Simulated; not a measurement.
# AsSe (model structure) sheet: optical absorption

Wanted: the polarisability per area and the absorbance of a AsSe (model structure) sheet. The cell was made here by substitution or stacking, whether or not such a phase is known.

Main program and level: unnamed code; DFT, PBE, plane-wave PAW, default files, scalar-relativistic, independent-particle optical response without local fields.

### 1. The starting structure

The cell holds 4 atoms: 2 Se and 2 As. Cell: a = 3.841 Å, b = 3.841 Å, c = 29.924 Å, α = 90.0°, β = 90.0°, γ = 87.2°. All Bi replaced by As in a single layer of BiSe. Vacuum lies along c. The height across the vacuum is the one that the program set for its solve, not the one typed.

### 2. Relaxation

The structure was built or cut out here, so it is relaxed before any spectrum is computed.

This step: DFT, PBE, plane-wave PAW, default files, scalar-relativistic, relaxation.

input.yaml

```yaml
crystal:
  lattice:
    - [3.84094718, 0.0, 0.0]
    - [0.19045694, 3.83622227, 0.0]
    - [0.0, 0.0, 19.3923721]
  atoms:
    - { symbol: Se, position: [0.96915538, 0.96915538, 0.44827331] }
    - { symbol: Se, position: [0.47540253, 0.47540253, 0.55172669] }
    - { symbol: As, position: [0.0, 0.0, 0.57894845] }
    - { symbol: As, position: [0.44455791, 0.44455791, 0.42105155] }
  periodic: [true, true, false]
kpoints:
  mp_grid: { grid: [7, 7, 1] }
scf:
  occupations: { method: fermi_dirac, width: 0.05 }
hamiltonian:
  xc: pbe
  pseudopotentials: { kind: paw }
output:
  forces: true
  stress: true
relax:
  f_tol: 0.02
  max_steps: 50
  cell: {}
```

On the command line:

```bash
$ dft run input.yaml --threads 4 --pin off --max-ram 8192MiB --backend cpu --events-out ev --progress --plain --runs-dir out
```

Numbers of over 12 decimals in the logs are rounded to 6 here.

What it wrote:

```text
Warning: crystal.periodic: the lattice vector that does not repeat stood 0.000° off the slab's normal, 19.392 Å along it as the deck builds it. The run solves the slab on a vector along the normal, 29.924 Å long, with every atom where it was (on the deck's vector they left 16.33 Å outside them, and the widest stretch free of ions among them is 2.01 Å). A fractional position that the run reports is one of the run's ce [...]
crystal.periodic: the lattice vector that does not repeat stood 0.000° off the slab's normal, 19.392 Å along it as the deck builds it. The run solves the slab on a vector along the normal, 29.924 Å long, with every atom where it was (on the deck's vector they left 16.33 Å outside them, and the widest stretch free of ions among them is 2.01 Å). A fractional position that the run reports is one of the run's cell, which [...]
Engine: dft, aarch64-unknown-linux-gnu
Pseudopotentials: kind: paw
Pseudopotential: Se, paw, valence charge 16, recommended cutoff 420 eV (normal), Se.paw
Pseudopotential: As, paw, valence charge 15, recommended cutoff 420 eV (normal), As.paw
Functional definition: PBE
  parameter kappa = 0.804
  parameter beta = 0.066725
  exchange = pbe_x(kappa = kappa, mu = beta*pi^2/3)
  correlation = pbe_c(beta = beta)
Crystal: 4 atoms, lattice volume = 440.922 Å³
Basis set: ecut = 420 eV, 8633 PW (Γ), exchange–correlation on 54×54×432 points (8 copies of the dense FFT grid, shifted against one another)
Bands: 38, of which v1, the nominal top of the filled ones, is band 31 counted from 1 (30 counted from 0)
Symmetry: 4 space group operations
Space group: C2/m (ITA 12), of the structure as read, at distance tolerance 7.6e-5 Å
k-points: 16 of 49
Non-local potential: Se, projectors of the file, l = 0: 2, l = 1: 2, l = 2: 3, l = 3: 1
Non-local potential: As, projectors of the file, l = 0: 2, l = 1: 2, l = 2: 3, l = 3: 1
PAW form: soft (Blöchl's): semilocal exchange-correlation on the pseudo side does not see the compensation charge
PAW one-centre angular grid: Se, 590 points (default); XC on 64 Gauss nodes
PAW one-centre angular grid: As, 590 points (default); XC on 64 Gauss nodes
Initial density: superposition of atomic densities (neutral atoms: chi_scale 0, normalization atom), corrected by the library's trained network
Initial wavefunctions: pseudopotential atomic-orbital guess
Functional: x = pbe(κ = 0.804, μ = 0.219515), c = pbe(β = 0.066725)
SCF iter   1: F=—  HF=-20649.262240 eV  |F-HF|=—  |Δ(HF+E_count)|=         —  Δρ=1.91e-3  dr2=3.30e-2  ethr=1.77e-3  ⟨swp⟩=14.7  Hψ=3481  notcnv=0
preconditioner: auto → LDOS  [metal: Δε(μ)=0.116 eV  Ē_g=9.548 eV  σ=0.050 eV  W_gap=0.48  n_scr=62 (ndim 8)  ℏωp=8.3 eV  f_vac=0.772  D(μ)=2.04/eV (n_scr^D=8)  β→1.0]
SCF iter   2: F=—  HF=-20649.256416 eV  |F-HF|=—  |Δ(HF+E_count)|=   5.82e-3  Δρ=9.73e-4  dr2=9.43e-3  ethr=5.32e-5  ⟨swp⟩=4.4  Hψ=1463  notcnv=0  defer=21
SCF iter   3: F=—  HF=-20649.254985 eV  |F-HF|=—  |Δ(HF+E_count)|=   1.43e-3  Δρ=3.12e-4  dr2=1.66e-3  ethr=1.52e-5  ⟨swp⟩=3.6  Hψ=1226  notcnv=0  defer=21
SCF iter   4: F=—  HF=-20649.254680 eV  |F-HF|=—  |Δ(HF+E_count)|=   3.05e-4  Δρ=6.99e-5  dr2=6.89e-5  ethr=2.67e-6  ⟨swp⟩=2.9  Hψ=830  notcnv=0  defer=21
SCF iter   5: F=—  HF=-20649.254620 eV  |F-HF|=—  |Δ(HF+E_count)|=   6.00e-5  Δρ=2.14e-5  dr2=1.14e-5  ethr=1.11e-7  ⟨swp⟩=3.1  Hψ=1052  notcnv=0  defer=21
SCF iter   6: F=—  HF=-20649.254618 eV  |F-HF|=—  |Δ(HF+E_count)|=   1.81e-6  Δρ=7.68e-6  dr2=5.82e-7  ethr=1.84e-8  ⟨swp⟩=3.4  Hψ=1108  notcnv=0  defer=21
SCF iter   7: F=-20649.254618 eV  HF=-20649.254618 eV  |F-HF|=1.94e-8  |Δ(HF+E_count)|=   2.36e-7  Δρ=2.40e-6  dr2=3.85e-8  ethr=1.61e-10  ⟨swp⟩=7.0  Hψ=2709  notcnv=0
SCF 1 converged in 7 iterations: F = -20649.254618 eV  dr2 = 3.85e-8
  greatest PAW one-centre occupation: 1.000 electrons in one spin orbital (limit 2), on the Se atom at site 1 (counted from 0), in its partial waves of l = 2
relax step   1: F+E_penalty+E_count = -20649.25461817 eV  Δ(F+E_penalty+E_count) = +0.000e0 eV  max|allowed force component| = 1.250e0 eV/Å  Δτ_max = 0.0000 Å  P = +2.512 N/m  Ω = 440.922 Å³  fix = [c, alpha, beta]  reactions: c +0.000 N/m; alpha +0.000, beta +0.000 N/m/rad  (7 SCF iters, dr2 threshold 1.00e-7 eV, accepted)
Crystal: 4 atoms, lattice volume = 451.506 Å³
Basis set: ecut = 420 eV, 8849 PW (Γ), exchange–correlation on 54×54×432 points (8 copies of the dense FFT grid, shifted against one another)
Initial density: handed on by an earlier stage of this run
Initial wavefunctions: those handed on with the density
iter 1 solved again at ethr=7.64e-5 eV; its pass at ethr=3.10e-3 eV (dr2=4.74e-2 eV) is discarded
SCF iter   1: F=—  HF=-20649.575665 eV  |F-HF|=—  |Δ(HF+E_count)|=         —  Δρ=3.28e-3  dr2=4.79e-2  ethr=7.64e-5  ⟨swp⟩=3.2  Hψ=4165  notcnv=0
preconditioner: auto → LDOS  [metal: Δε(μ)=0.138 eV  Ē_g=9.557 eV  σ=0.050 eV  W_gap=0.47  n_scr=62 (ndim 8)  ℏωp=8.2 eV  f_vac=0.771  D(μ)=1.87/eV (n_scr^D=8)  β→1.0]
SCF iter   2: F=—  HF=-20649.569388 eV  |F-HF|=—  |Δ(HF+E_count)|=   6.28e-3  Δρ=1.19e-3  dr2=1.58e-2  ethr=7.64e-5  ⟨swp⟩=3.6  Hψ=1058  notcnv=0
SCF iter   3: F=—  HF=-20649.566792 eV  |F-HF|=—  |Δ(HF+E_count)|=   2.60e-3  Δρ=3.57e-4  dr2=1.72e-3  ethr=2.55e-5  ⟨swp⟩=3.0  Hψ=1004  notcnv=0
SCF iter   4: F=—  HF=-20649.566490 eV  |F-HF|=—  |Δ(HF+E_count)|=   3.02e-4  Δρ=6.45e-5  dr2=3.12e-5  ethr=2.77e-6  ⟨swp⟩=3.0  Hψ=970  notcnv=0
SCF iter   5: F=—  HF=-20649.566464 eV  |F-HF|=—  |Δ(HF+E_count)|=   2.52e-5  Δρ=2.04e-5  dr2=3.11e-6  ethr=5.04e-8  ⟨swp⟩=4.0  Hψ=1367  notcnv=0
SCF iter   6: F=-20649.566467 eV  HF=-20649.566467 eV  |F-HF|=2.16e-7  |Δ(HF+E_count)|=   2.12e-6  Δρ=4.86e-6  dr2=1.41e-7  ethr=6.45e-10  ⟨swp⟩=6.9  Hψ=2612  notcnv=0
SCF 2 converged in 6 iterations: F = -20649.566467 eV  dr2 = 1.41e-7
relax step   2: F+E_penalty+E_count = -20649.56646677 eV  Δ(F+E_penalty+E_count) = -3.118e-1 eV  max|allowed force component| = 1.976e-1 eV/Å  Δτ_max = 0.1948 Å  P = +0.971 N/m  Ω = 451.506 Å³  energy of the carried Pulay correction = -2.251e-4 eV  fix = [c, alpha, beta]  reactions: c +0.000 N/m; alpha -0.000, beta -0.000 N/m/rad  (6 SCF iters, dr2 threshold 4.00e-7 eV, accepted)
Crystal: 4 atoms, lattice volume = 472.912 Å³
Basis set: ecut = 420 eV, 9273 PW (Γ), exchange–correlation on 54×54×432 points (8 copies of the dense FFT grid, shifted against one another)
iter 1 solved again at ethr=1.73e-5 eV; its pass at ethr=3.10e-3 eV (dr2=1.07e-2 eV) is discarded
[...]
relax step  15: F+E_penalty+E_count = -20649.81755696 eV  Δ(F+E_penalty+E_count) = -3.885e-3 eV  max|allowed force component| = 2.878e-2 eV/Å  Δτ_max = 0.0270 Å  P = +0.032 N/m  Ω = 517.170 Å³  energy of the carried Pulay correction = -1.511e-3 eV  fix = [c, alpha, beta]  reactions: c -0.000 N/m; alpha -0.000, beta -0.000 N/m/rad  (5 SCF iters, dr2 threshold 1.83e-7 eV, accepted)
relax step  16: F+E_penalty+E_count = -20649.76179973 eV  Δ(F+E_penalty+E_count) = +5.576e-2 eV  max|allowed force component| = 3.527e-1 eV/Å  Δτ_max = 0.1951 Å  P = +0.296 N/m  Ω = 508.076 Å³  energy of the carried Pulay correction = -1.344e-3 eV  fix = [c, alpha, beta]  (7 SCF iters, dr2 threshold 1.03e-7 eV, rejected (line search))
relax step  17: F+E_penalty+E_count = -20649.82070024 eV  Δ(F+E_penalty+E_count) = -3.143e-3 eV  max|allowed force component| = 5.453e-2 eV/Å  Δτ_max = 0.0364 Å  P = -0.070 N/m  Ω = 519.139 Å³  energy of the carried Pulay correction = -1.547e-3 eV  fix = [c, alpha, beta]  reactions: c -0.000 N/m; alpha -0.000, beta -0.000 N/m/rad  (10 SCF iters, accepted)
relax step  18: F+E_penalty+E_count = -20649.82094880 eV  Δ(F+E_penalty+E_count) = -2.486e-4 eV  max|allowed force component| = 5.607e-2 eV/Å  Δτ_max = 0.0975 Å  P = -0.200 N/m  Ω = 518.700 Å³  energy of the carried Pulay correction = -1.539e-3 eV  fix = [c, alpha, beta]  reactions: c +0.000 N/m; alpha +0.000, beta +0.000 N/m/rad  (6 SCF iters, dr2 threshold 1.86e-7 eV, accepted)
relax step  19: F+E_penalty+E_count = -20649.82516129 eV  Δ(F+E_penalty+E_count) = -4.212e-3 eV  max|allowed force component| = 1.276e-2 eV/Å  Δτ_max = 0.0461 Å  P = -0.038 N/m  Ω = 517.025 Å³  energy of the carried Pulay correction = -1.508e-3 eV  fix = [c, alpha, beta]  reactions: c +0.000 N/m; alpha +0.000, beta +0.000 N/m/rad  (5 SCF iters, dr2 threshold 4.00e-7 eV, accepted)
relax step  20: F+E_penalty+E_count = -20649.82547872 eV  Δ(F+E_penalty+E_count) = -3.174e-4 eV  max|allowed force component| = 4.478e-3 eV/Å  Δτ_max = 0.0121 Å  P = -0.001 N/m  Ω = 516.424 Å³  energy of the carried Pulay correction = -1.497e-3 eV  fix = [c, alpha, beta]  reactions: c +0.000 N/m; alpha +0.000, beta +0.000 N/m/rad  (6 SCF iters, dr2 threshold 8.76e-9 eV, accepted)
relax step  21: F+E_penalty+E_count = -20649.82563235 eV  Δ(F+E_penalty+E_count) = -1.536e-4 eV  max|allowed force component| = 9.798e-3 eV/Å  Δτ_max = 0.0166 Å  P = +0.008 N/m  Ω = 516.106 Å³  energy of the carried Pulay correction = -1.492e-3 eV  fix = [c, alpha, beta]  reactions: c +0.000 N/m; alpha +0.000, beta +0.000 N/m/rad  (6 SCF iters, dr2 threshold 5.44e-9 eV, accepted)
relax step  22: F+E_penalty+E_count = -20649.82883022 eV  Δ(F+E_penalty+E_count) = -3.198e-3 eV  max|allowed force component| = 9.342e-3 eV/Å  Δτ_max = 0.0000 Å  P = +0.051 N/m  Ω = 516.106 Å³  fix = [c, alpha, beta]  reactions: c +0.000 N/m; alpha +0.000, beta +0.000 N/m/rad  stress off target by 1.06e-1 N/m on what of the cell is left free  SCF on the basis re-selected at this cell (its energy is not comparable with the rows above)  (8 SCF iters)
relax step  23: F+E_penalty+E_count = -20649.82873701 eV  Δ(F+E_penalty+E_count) = +9.321e-5 eV  max|allowed force component| = 1.925e-2 eV/Å  Δτ_max = 0.0090 Å  P = -0.029 N/m  Ω = 516.858 Å³  energy of the carried Pulay correction = -1.272e-5 eV  fix = [c, alpha, beta]  (6 SCF iters, dr2 threshold 1.63e-8 eV, rejected (line search))
relax step  24: F+E_penalty+E_count = -20649.82892887 eV  Δ(F+E_penalty+E_count) = -9.866e-5 eV  max|allowed force component| = 2.438e-3 eV/Å  Δτ_max = 0.0019 Å  P = +0.013 N/m  Ω = 516.608 Å³  energy of the carried Pulay correction = -8.649e-6 eV  fix = [c, alpha, beta]  reactions: c +0.000 N/m; alpha -0.000, beta -0.000 N/m/rad  (8 SCF iters, accepted)
iter 1 solved again at ethr=1.77e-7 eV; its pass at ethr=3.10e-3 eV (dr2=1.10e-4 eV) is discarded
SCF iter   1: F=—  HF=-20649.827962 eV  |F-HF|=—  |Δ(HF+E_count)|=         —  Δρ=2.73e-5  dr2=8.51e-8  ethr=1.77e-7  ⟨swp⟩=5.8  Hψ=5091  notcnv=0
preconditioner: auto → LDOS  [insulator: Δε(μ)=0.129 eV  Ē_g=9.247 eV  σ=0.050 eV  W_gap=0.52  n_scr=62 (ndim 8)  ℏωp=7.7 eV  f_vac=0.789  D(μ)=1.14/eV (n_scr^D=6)  ε∞_Penn≈1.7  β→1.0]
SCF iter   2: F=—  HF=-20649.828938 eV  |F-HF|=—  |Δ(HF+E_count)|=   9.77e-4  Δρ=1.45e-6  dr2=1.61e-8  ethr=1.37e-10  ⟨swp⟩=4.8  Hψ=1906  notcnv=0
SCF iter   3: F=—  HF=-20649.828937 eV  |F-HF|=—  |Δ(HF+E_count)|=   1.50e-6  Δρ=8.29e-7  dr2=1.07e-8  ethr=2.60e-11  ⟨swp⟩=2.9  Hψ=1208  notcnv=0
SCF iter   4: F=—  HF=-20649.828938 eV  |F-HF|=—  |Δ(HF+E_count)|=   1.50e-6  Δρ=1.97e-7  dr2=2.35e-10  ethr=1.73e-11  ⟨swp⟩=2.9  Hψ=874  notcnv=0
SCF iter   5: F=—  HF=-20649.828938 eV  |F-HF|=—  |Δ(HF+E_count)|=  8.22e-10  Δρ=7.60e-8  dr2=5.86e-11  ethr=1.00e-12  ⟨swp⟩=2.5  Hψ=1157  notcnv=0
SCF iter   6: F=-20649.828938 eV  HF=-20649.828938 eV  |F-HF|=5.42e-10  |Δ(HF+E_count)|=  2.04e-10  Δρ=1.68e-8  dr2=1.80e-12  ethr=1.00e-12  ⟨swp⟩=9.1  Hψ=3221  notcnv=0
SCF 25 converged in 6 iterations: F = -20649.828938 eV  dr2 = 1.80e-12
relax step  25: F+E_penalty+E_count = -20649.82893835 eV  Δ(F+E_penalty+E_count) = -9.473e-6 eV  max|allowed force component| = 2.436e-3 eV/Å  Δτ_max = 0.0000 Å  P = +0.013 N/m  Ω = 516.608 Å³  fix = [c, alpha, beta]  reactions: c +0.000 N/m; alpha -0.000, beta -0.000 N/m/rad  stress off target by 2.55e-2 N/m on what of the cell is left free  SCF on the basis re-selected at this cell (its energy is not comparable with the rows above)  (6 SCF iters)
basis re-selected at this cell: Δ(F+E_penalty+E_count) = -9.473e-6 eV, ΔP = -0.000 N/m vs the last step (what re-selecting the basis moved, of the pressure what is left beyond the Pulay correction that the steps carried, after the strain that the cell walked since its last selection, with what the two solves' SCF thresholds leave and, on support functions, any second-order correction that the steps lacked; it is no m [...]
SCF converged after 6 iterations
Free energy (F): -20649.828938 eV
Harris-Foulkes:  -20649.828938 eV  (|F-HF|=5.42e-10)
Internal energy: -20649.819898 eV  (E = F + TS)
E sigma→0 (E₀):  -20649.824418 eV
Entropy (-TS):   -0.009041 eV (-2.260 meV/atom)
Fermi energy:    -3.556789 eV
--- Per-component energies (eV) ---
  E_band       = -2071.231704
  E_kinetic    = 437.051885
  E_local      = -129721.191519  (includes V_loc(G=0)·N_el)
  E_nonlocal   = -2531.358623
  E_hartree    = 64596.293432
  E_xc         = -364.599523
  E_vxc        = -351.519116  (∫ρ·V_xc dr)
  E_paw        = -7491.826333  (= ΣΔE_a)
  E_vpaw       = 903.199885  (= ΣTr[D̂ρ^β])
  E_aug_tail   = -0.001189  (compensation charges beyond the density's cutoff)
  E_ewald      = 54425.811972
  E_smearing   = -0.009041  (= −TS)
  E_closure    = -0.000000  (closes the sum)
  Σ components = -20649.828938   (vs F -20649.828938, Δ=0.00e0)
--- Forces (eV/Å), atoms counted from 1 ---
  atom   1  Se    -0.00098520    -0.00093750    -0.00243620
  atom   2  Se     0.00098520     0.00093750     0.00243620
  atom   3  As    -0.00055143    -0.00052473     0.00115871
  atom   4  As     0.00055143     0.00052473    -0.00115871
  max |Σ_I F_I| component: 2.17e-19 eV/Å
--- 2D stress c σ (N/m, compression-positive) ---
        0.012498      -0.012416       0.000000
       -0.012416       0.013731      -0.000000
        0.000000      -0.000000       0.000000
  P = ½ c Tr σ = 0.0131 N/m
--- Relaxed structure (23 steps of the walk, 20 accepted, 2 SCFs on fresh bases) ---
  F+E_penalty+E_count = -20649.82893835 eV   max|allowed force component| = 2.436e-3 eV/Å   (the final SCF, on the basis selected at the relaxed cell)
  cell:  # Å, volume = 516.6083 Å³
    - [4.154232, -0.084178, 0]
    - [0.121917, 4.153296, 0]
    - [0, 0, 29.923991]
  atoms:
    - { symbol: Se, position: [1.031069, 1.031069, 0.280336] }
    - { symbol: Se, position: [0.413489, 0.413489, 0.367718] }
    - { symbol: As, position: [-0.053741, -0.053741, 0.357814] }
    - { symbol: As, position: [0.498298, 0.498298, 0.290240] }
```

Run time: 77 s. Hardware: 4 threads of Arm Neoverse V2, shared host; peak memory 0.99 GiB.

With the open boundary the program solves in a cell lengthened to 29.9 Å along the normal; volumes below are of that cell.

Step by step (22 of 25):

```
step  energy less that of the first step (eV)  largest force component (eV/Å)  volume (Å³)
   1                                   0.0000                          1.2498       440.92
   2                                  -0.3118                          0.1976       451.51
   3                                  -0.3670                          0.1290       472.91
   4                                  -0.3930                          0.0454       464.04
   6                                  -0.3974                          0.0063       462.31
   7                                  -0.3978                          0.0092       463.66
   8                                  -0.3989                          0.0419       467.31
   9                                  -0.4075                          0.1803       472.65
  10                                  -0.5072                          0.1899       504.01
  11                                  -0.1312                          2.2940       542.61
  12                                  -0.5122                          0.3254       516.35
  14                                  -0.5591                          0.0365       519.23
  15                                  -0.5629                          0.0288       517.17
  16                                  -0.5072                          0.3527       508.08
  17                                  -0.5661                          0.0545       519.14
  18                                  -0.5663                          0.0561       518.70
  19                                  -0.5705                          0.0128       517.02
  20                                  -0.5709                          0.0045       516.42
 22*                                  -0.5742                          0.0093       516.11
  23                                  -0.5741                          0.0192       516.86
  24                                  -0.5743                          0.0024       516.61
 25*                                  -0.5743                          0.0024       516.61
```

Relaxation steps marked * repeat the geometry before them on a plane-wave basis chosen anew for their cell, so energy and pressure can jump there. Other such steps can lie between the rows shown. Relaxation steps 11, 16, 23 were tried and not accepted.

Forces are held to the 4 operations that the run works with; a distortion that breaks them can't arise in this run.

```
cell as run  before  after  change
      a (Å)   3.841  4.155  +8.2 %
      b (Å)   3.841  4.155  +8.2 %
      γ (°)   87.16  89.48  +2.7 %
```

The atoms that moved most (Å, along periodic axes as changes of fractional coordinates times the final cell, across vacuum about the mean position):

```
atom      dx      dy      dz  length
 As3  -0.230  -0.219  -0.520   0.609
 As4   0.230   0.219   0.520   0.609
 Se1   0.265   0.252  -0.304   0.476
 Se2  -0.265  -0.252   0.304   0.476
```

The relaxed structure:

```xyz
4
Lattice="4.1542 -0.0842 0.0000 0.1219 4.1533 0.0000 0.0000 0.0000 29.9240" Properties=species:S:1:pos:R:3
Se    4.4090    4.1955    8.3888
Se    1.7681    1.6825   11.0036
As   -0.2298   -0.2187   10.7072
As    2.1308    2.0276    8.6851
```

The relaxation ends with a largest force component of 0.0024 eV/Å.

[end of part 1 of 2]

[Logs are printed without paths, hosts, clocks, repeated set-up lines and the standing remarks that a program may print on its own settings, such as how far it seeks lower states.]

[Hosts, paths, dates, database ids (printed as entryN), source tags and the programs' standing remarks are cut or masked in the printed files.]
